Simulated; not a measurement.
**From PBE to G0W0: Bi2Te3 (Tellurobismuthite)**

Wanted: the gap of Bi2Te3 (Tellurobismuthite) with a many-body correction, and the time that it takes.

Main program and level: unnamed code; PBE, then G0W0 on it, plane waves, PAW.

**What was measured.**

- Gap 0.14 eV: indirect optical gap from Tauc plot; FTIR optical absorption; 300 K; ceramic (individual Bi2Te3) (“Metavalently bonded tellurides: the essence of improved thermoelectric performance in elemental Te”, 2024, pmc:11014947).

- Gap 130 meV: fundamental gap, lower end of quoted experimental range; earlier experiments; bulk crystal (quoted in “Bulk Band Structure of Bi2Te3”, 2014, arxiv:1403.3050).

- Gap 175 ± 10 meV: direct gap in the mirror planes; Landau level spectroscopy, quoted from earlier work; film (quoted in “Electronic band structure of Sb2Te3”, 2023, arxiv:2312.07402).

- Gap 145 meV: indirect bulk gap, separation between bulk valence band and bulk conduction band from ARPES; ARPES (He I, 21.2 eV); 300 K; film (10 quintuple layer MBE film, air-exposed for 5 min so that the conduction band is occupied) on BaF2 (111) (“Intrinsic conduction through topological surface states of insulating Bi2Te3 epitaxial thin films”, 2014, arxiv:1410.1356).

- Gap 0.15 eV: experimental band gap, approximate, quoted from earlier work; bulk crystal (quoted in “Free-electron creation at the 60° twin boundary in Bi2Te3”, 2016, pmc:4990697).

This is a selection; 1 further report is not listed.

## (1) Starting point

It takes space group R-3m (No. 166, trigonal). The conventional cell has a = 4.386 Å, b = 4.386 Å, c = 30.497 Å, α = 90.00°, β = 90.00°, γ = 120.00°. Bi has 6 Te at 3.07 to 3.25 Å nearest. Nearest to Te lie 6 Bi at 3.25 Å. Nearest to Te lie 3 Bi at 3.07 Å. Farther neighbours and most contacts between anions are not listed.

The cell and positions come from the Crystallography Open Database and are kept as given unless a step says otherwise. Spin-orbit coupling is left out unless a step names it. The default PAW set here is soft_2. Its files were made with PBE.

## (2) The PBE band structure

Levels along a band path and on the mesh show where this functional puts the band edges.

This step: DFT, PBE, plane waves, PAW.

Contents of input.yaml:

```yaml
crystal:
  lattice:
    - [2.193, 1.2661291403, 10.1656666667]
    - [-2.193, 1.2661291403, 10.1656666667]
    - [0.0, -2.5322582807, 10.1656666667]
  atoms:
    - { symbol: Bi, position: [0.4, 0.4, 0.4] }
    - { symbol: Bi, position: [0.6, 0.6, 0.6] }
    - { symbol: Te, position: [0.0, 0.0, 0.0] }
    - { symbol: Te, position: [0.2095, 0.2095, 0.2095] }
    - { symbol: Te, position: [0.7905, 0.7905, 0.7905] }
kpoints:
  mp_grid: { grid: [6, 6, 6] }
  band_path:
    path:
      - [[0.0, 0.0, 0.0], [0.5, 0.5, 0.5], [0.82299161, 0.17700839, 0.5]]
      - [[0.5, -0.17700839, 0.17700839], [0.5, 0.0, 0.0], [0.0, 0.0, 0.0], [0.3385042, -0.3385042, 0.0]]
      - [[0.6614958, 0.0, 0.3385042], [0.5, 0.0, 0.5], [0.0, 0.0, 0.0]]
    npoints: 10
hamiltonian:
  xc: pbe
scf:
  occupations: { method: fermi_dirac, width: 0.02 }
  n_extra_bands: 5
output:
  eigenvalues: true
  forces: true
  stress: true
  write_density: true
  write_potential: true
  elf: true
  volumetric_format: npy
```

On the command line:

```
> dft run input.yaml --threads 3 --pin off --max-ram 92160MiB --backend cuda --events-out ev --progress --plain --runs-dir out --devices 1 --max-vram 13GiB  # rebuilt from the run's record
```

Numbers of over 12 decimals in the logs are rounded to 6 here.

What it wrote:

```text
basis.fft_grid_basis auto: the FFT boxes are laid along the combinations [[1, -1, 0], [0, 1, 0], [0, -1, 1]] of the cell's own vectors, 4.386, 10.476 and 4.386 Å long. The dense box has 30×72×30 points. Along the cell's own vectors, as sized, it would have 72×72×72, 5.76 times as many. Of the 12 symmetry operations that the crystal satisfies within crystal.symmetry.tolerance (time reversal apart; of a slab, those tha [...]
scf.n_extra_bands = 5 over 39 filled bands (N_el = 78.0): the run solves 44 bands
GPUs: using 1 of 1 available (devices: 1).
Engine: dft, x86_64-unknown-linux-gnu
Pseudopotentials: kind: paw
Pseudopotential: Bi, paw, valence charge 15, recommended cutoff 420 eV (normal), Bi.paw
Pseudopotential: Te, paw, valence charge 16, recommended cutoff 420 eV (normal), Te.paw
Functional definition: PBE
  parameter kappa = 0.804
  parameter beta = 0.066725
  exchange = pbe_x(kappa = kappa, mu = beta*pi^2/3)
  correlation = pbe_c(beta = beta)
device memory: the entry about to start is reckoned to put 2.9 GiB on a device that reports 60.3 GiB free (of which the cap on the GPU budget leaves the run 13.0 GiB)
GPU FFT provider: cuFFT
GPU libraries: cuBLAS 13.8.2, cuFFT 12.4.0, cuSOLVER 12.3.4
Crystal: 5 atoms, lattice volume = 169.357 Å³
Basis set: ecut = 420 eV, 3345 PW (Γ), FFT grids on a1−a2, a2, −a2+a3, exchange–correlation on 60×144×60 points (8 copies of the dense FFT grid, shifted against one another)
Bands: 44, of which v1, the nominal top of the filled ones, is band 39 counted from 1 (38 counted from 0)
Symmetry: 12 space group operations
Space group: R-3m (ITA 166), of the structure as read, at distance tolerance 5.5e-5 Å
k-points: 32 of 216
Non-local potential: Bi, projectors of the file, l = 0: 2, l = 1: 2, l = 2: 2, l = 3: 2
Non-local potential: Te, projectors of the file, l = 0: 2, l = 1: 2, l = 2: 2, l = 3: 2
PAW form: soft (Blöchl's): semilocal exchange-correlation on the pseudo side does not see the compensation charge
PAW one-centre angular grid: Bi, 590 points (default); XC on 64 Gauss nodes
PAW one-centre angular grid: Te, 590 points (default); XC on 64 Gauss nodes
Initial density: superposition of atomic densities (neutral atoms: chi_scale 0, normalization atom), corrected by the library's trained network
Initial wavefunctions: pseudopotential atomic-orbital guess
GPU buffer pool allocated for 64800 grid points (all kernels)
GPU transforms: local potential and band sums: pruned to the plane-wave sphere, on 30×72×30
Functional: x = pbe(κ = 0.804, μ = 0.219515), c = pbe(β = 0.066725)
SCF iter   1: F=—  HF=-45734.110486 eV  |F-HF|=—  |Δ(HF+E_count)|=         —  Δρ=9.92e-4  dr2=2.39e-3  ethr=1.77e-3  ⟨swp⟩=8.5  Hψ=5977  notcnv=0
preconditioner: auto → Resta (q_TF=auto, 2.398 Å⁻¹)  ε∞=5.0  [insulator: Δε(μ)=0.295 eV  Ē_g=7.574 eV  σ=0.020 eV  W_gap=1.00  n_scr=42 (ndim 8)  ℏωp=15.1 eV  f_vac=0.015  D(μ)=0.00/eV (n_scr^D=0)  ε∞_Penn≈5.0]
SCF iter   2: F=—  HF=-45734.108058 eV  |F-HF|=—  |Δ(HF+E_count)|=   2.43e-3  Δρ=5.25e-4  dr2=5.42e-4  ethr=3.07e-6  ⟨swp⟩=3.0  Hψ=3263  notcnv=0
SCF iter   3: F=—  HF=-45734.108427 eV  |F-HF|=—  |Δ(HF+E_count)|=   3.69e-4  Δρ=2.05e-4  dr2=1.11e-4  ethr=6.95e-7  ⟨swp⟩=2.0  Hψ=2176  notcnv=0
SCF iter   4: F=—  HF=-45734.108280 eV  |F-HF|=—  |Δ(HF+E_count)|=   1.47e-4  Δρ=8.15e-5  dr2=1.80e-5  ethr=1.43e-7  ⟨swp⟩=2.0  Hψ=1695  notcnv=0
SCF iter   5: F=—  HF=-45734.108667 eV  |F-HF|=—  |Δ(HF+E_count)|=   3.87e-4  Δρ=3.70e-5  dr2=4.11e-6  ethr=2.31e-8  ⟨swp⟩=2.0  Hψ=1856  notcnv=0
SCF iter   6: F=—  HF=-45734.108669 eV  |F-HF|=—  |Δ(HF+E_count)|=   1.64e-6  Δρ=9.41e-6  dr2=1.77e-7  ethr=5.27e-9  ⟨swp⟩=3.0  Hψ=2671  notcnv=0
SCF iter   7: F=-45734.108669 eV  HF=-45734.108669 eV  |F-HF|=1.02e-8  |Δ(HF+E_count)|=   2.67e-7  Δρ=2.25e-6  dr2=1.21e-8  ethr=1.28e-10  ⟨swp⟩=13.6  Hψ=14930  notcnv=0
SCF 1 converged in 7 iterations: F = -45734.108669 eV  dr2 = 1.21e-8
  greatest PAW one-centre occupation: 0.998 electrons in one spin orbital (limit 2), on the Te atom at site 3 (counted from 0), in its partial waves of l = 2
device memory: the entry about to start is reckoned to put 2.7 GiB on a device that reports 56.9 GiB free (of which the cap on the GPU budget leaves the run 13.0 GiB)
NSCF: frozen V_eff on 73 k-points
SCF converged after 7 iterations
Free energy (F): -45734.108669 eV
Harris-Foulkes:  -45734.108669 eV  (|F-HF|=1.02e-8)
Internal energy: -45734.108667 eV  (E = F + TS)
E sigma→0 (E₀):  -45734.108668 eV
Entropy (-TS):   -0.000002 eV (-0.000 meV/atom)
Fermi energy:    9.463569 eV
--- Per-component energies (eV) ---
  E_band       = -991.203441
  E_kinetic    = 1144.357257
  E_local      = -6864.285182  (includes V_loc(G=0)·N_el)
  E_nonlocal   = 191.558014
  E_hartree    = 3425.222833
  E_xc         = -676.521135
  E_vxc        = -601.948149  (∫ρ·V_xc dr)
  E_paw        = -35312.415321  (= ΣΔE_a)
  E_vpaw       = -1711.330630  (= ΣTr[D̂ρ^β])
  E_aug_tail   = -0.001460  (compensation charges beyond the density's cutoff)
  E_ewald      = -7642.023672
  E_smearing   = -0.000002  (= −TS)
  E_closure    = 0.000000  (closes the sum)
  Σ components = -45734.108669   (vs F -45734.108669, Δ=0.00e0)
--- Forces (eV/Å), atoms counted from 1 ---
  atom   1  Bi     0.00000000    -0.00000000     0.02504777
  atom   2  Bi     0.00000000     0.00000000    -0.02504777
  atom   3  Te    -0.00000000    -0.00000000    -0.00000000
  atom   4  Te     0.00000000    -0.00000000     0.03813222
  atom   5  Te     0.00000000     0.00000000    -0.03813222
  max |Σ_I F_I| component: 1.39e-17 eV/Å
--- Stress (GPa, compression-positive) ---
        1.960041       0.000000      -0.000000
        0.000000       1.960041       0.000000
       -0.000000       0.000000       1.784027
  P = ⅓ Tr σ = 1.9014 GPa (19.014 kbar)
--- Band table (eV; the first three rows and the last of 32) ---
  k-point 0: bands = [... 35 lower, 7.6100, 8.4485, 8.4485, 9.3176, 9.6095, 9.9686, 9.9686, 11.2879, ... 1 higher]
  k-point 1: bands = [... 35 lower, 7.8743, 8.2304, 8.3334, 8.7676, 10.4825, 10.6847, 10.8197, 11.3400, ... 1 higher]
  k-point 2: bands = [... 35 lower, 6.7631, 7.9077, 8.3818, 8.7047, 10.1797, 10.5791, 11.1348, 12.0572, ... 1 higher]
  k-point 31: bands = [... 35 lower, 7.9047, 8.1573, 8.1573, 8.8751, 10.1606, 10.4508, 10.4508, 10.9608, ... 1 higher]
```

It took 8.9 s on 1 × NVIDIA H100 80GB HBM3 (shared by 6 runs) with 3 threads of AMD EPYC 7R13 (Zen 3), shared host; peak memory 1 GiB.

Numbers from this step:

```yaml
pressure: 1.901 GPa
filled_bands: 39
gap: 0.2919 eV
valence_top_at: Γ
conduction_bottom_at: Γ
least_direct_gap: 0.2919 eV
```

Over mesh and path the gap is 0.292 eV, direct, at k = Γ.

The electronic bands at the labelled points (eV, zero at the top of the highest nominally filled band):

| point | band 36 | band 37 | band 38 | band 39 | band 40 | band 41 | band 42 | band 43 |
| --- | --- | --- | --- | --- | --- | --- | --- | --- |
| Γ | -1.71 | -0.87 | -0.87 | 0.00 | 0.29 | 0.65 | 0.65 | 1.97 |
| halfway | -1.56 | -1.00 | -1.00 | -0.27 | 0.60 | 0.85 | 0.85 | 1.86 |
| T | -1.41 | -1.16 | -1.16 | -0.44 | 0.84 | 1.13 | 1.13 | 1.64 |
| halfway | -1.67 | -1.51 | -1.24 | -1.22 | 1.57 | 2.02 | 2.08 | 2.21 |
| H2 | -2.56 | -1.95 | -0.98 | -0.78 | 1.20 | 1.45 | 2.52 | 3.24 |
| jump to H0 | -2.56 | -1.95 | -0.98 | -0.78 | 1.20 | 1.45 | 2.52 | 3.24 |
| halfway | -2.37 | -2.18 | -1.81 | -1.58 | 2.17 | 2.20 | 2.72 | 2.83 |
| L | -2.91 | -2.42 | -0.92 | -0.51 | 0.58 | 1.06 | 2.75 | 2.79 |
| halfway | -2.02 | -0.98 | -0.88 | -0.62 | 1.02 | 1.43 | 1.46 | 2.51 |
| Γ | -1.71 | -0.87 | -0.87 | 0.00 | 0.29 | 0.65 | 0.65 | 1.97 |
| halfway | -2.48 | -0.87 | -0.83 | -0.45 | 0.86 | 1.35 | 1.41 | 2.77 |
| S0 | -2.97 | -1.62 | -1.39 | -0.65 | 1.08 | 2.01 | 2.05 | 3.63 |
| jump to S2 | -2.97 | -1.62 | -1.39 | -0.65 | 1.08 | 2.01 | 2.05 | 3.63 |
| halfway | -3.12 | -0.95 | -0.61 | -0.58 | 0.87 | 0.92 | 1.23 | 3.27 |
| F | -1.99 | -1.82 | -1.55 | -0.96 | 0.85 | 1.52 | 2.05 | 2.65 |
| halfway | -1.81 | -1.36 | -1.29 | -1.28 | 1.56 | 1.73 | 1.99 | 2.39 |
| Γ | -1.71 | -0.87 | -0.87 | 0.00 | 0.29 | 0.65 | 0.65 | 1.97 |

ELF in the ac plane of the conventional cell at fractional y = 0.000, with atoms of Bi and Te within 0.2 Å of it. It is the smooth field of the valence electrons, not physical close to the nuclei.

Ten even steps from '_' (0.02) to '@' (0.60), each cell a mean:
```
++**%%@@##==::::--**%%@@##++
----::::--==++++++==--::::--
____..==**%%@@@@@@%%++::____
==------==**%%%%##++--::--==
==**%%@@%%==..__::**@@@@##++
==++##@@%%++--::==##@@%%**==
----------==++++====--::----
____..--**%%%%@@%%##++::____
========++##%%%%%%**++======
----****++--::::::==++**++--
======++##%%@@@@@@%%**++====
____..::==****##**++--..____
____..--++####%%##**==::____
==++++++**%%%%%%%%##**++++==
--==****==--::::::--++**++--
==----==**%%@@@@%%##++==----
____..--++##%%%%##**==::____
======--====++++====----====
--==##@@@@++--::==##@@%%**--
**##%%%%##--....::++%%@@%%**
::::::--++##@@@@%%**==::::::
____..--**%%@@@@%%##++::____
====------==++++++==------==
==++%%@@%%++::..--**@@@@**==
```
Columns run along a (4.4 Å), rows up along c (30.5 Å), edges of the conventional cell, whose origin can differ from the input's. Atoms in or near the plane, at fractional coordinates: Bi at (0.00, 0.40), Bi at (0.00, 0.60), Te at (0.00, 0.00), Te at (0.00, 0.21), Te at (0.00, 0.79).

Valence density in the ac plane of the conventional cell at fractional y = 0.000, with atoms of Bi and Te within 0.2 Å of it. It is the smooth field of the valence electrons, not physical close to the nuclei.

Ten steps, logarithmic in the rise over the least value, from '0' (0.02 × 1e0 e/Å³) to '9' (7.36 × 1e0 e/Å³), each cell a mean:
```
97532111123468
11111222221111
00012233321000
11111122211111
98632100013479
98532211123468
11111222221111
00011223221000
43222222222234
98742111123589
54322222222234
00001122211000
00001222211000
65422222222346
98742111123589
32212222221223
00011222221000
11111222221111
98642111123479
87532100012468
00011222211000
00012233321000
11111222221111
98632111123479
```
Columns run along a (4.4 Å), rows up along c (30.5 Å), edges of the conventional cell, whose origin can differ from the input's. Atoms in or near the plane, at fractional coordinates: Bi at (0.00, 0.40), Bi at (0.00, 0.60), Te at (0.00, 0.00), Te at (0.00, 0.21), Te at (0.00, 0.79).

(Part 1 of 2 ends here.)

[Paths, hosts, dates, memory and timing lines, banners, echoed tables and standing remarks are left out of the program output.]

[Logs are printed without paths, hosts, clocks, repeated set-up lines and the standing remarks that a program may print on its own settings, such as how far it seeks lower states.]

[Runs of the session that timed out or met a known fault of the program may be left out.]

[Cells called generated may have been cut or substituted from an entry of the Crystallography Open Database or the Materials Project.]

[Hosts, paths, dates, database ids (printed as entryN), source tags and the programs' standing remarks are cut or masked in the printed files.]

[Where an RPA ε∞ is given, it is that of the G0W0 mesh and is not shown converged in it. Names of k-points follow the symmetry that the program found, which can be lower than the space group named. Band edges on a path are those of the sampled points; other points can move an edge, and change direct to indirect where valleys lie close.]

[Hybrid gaps are those of their k-mesh and are not shown converged in it.]
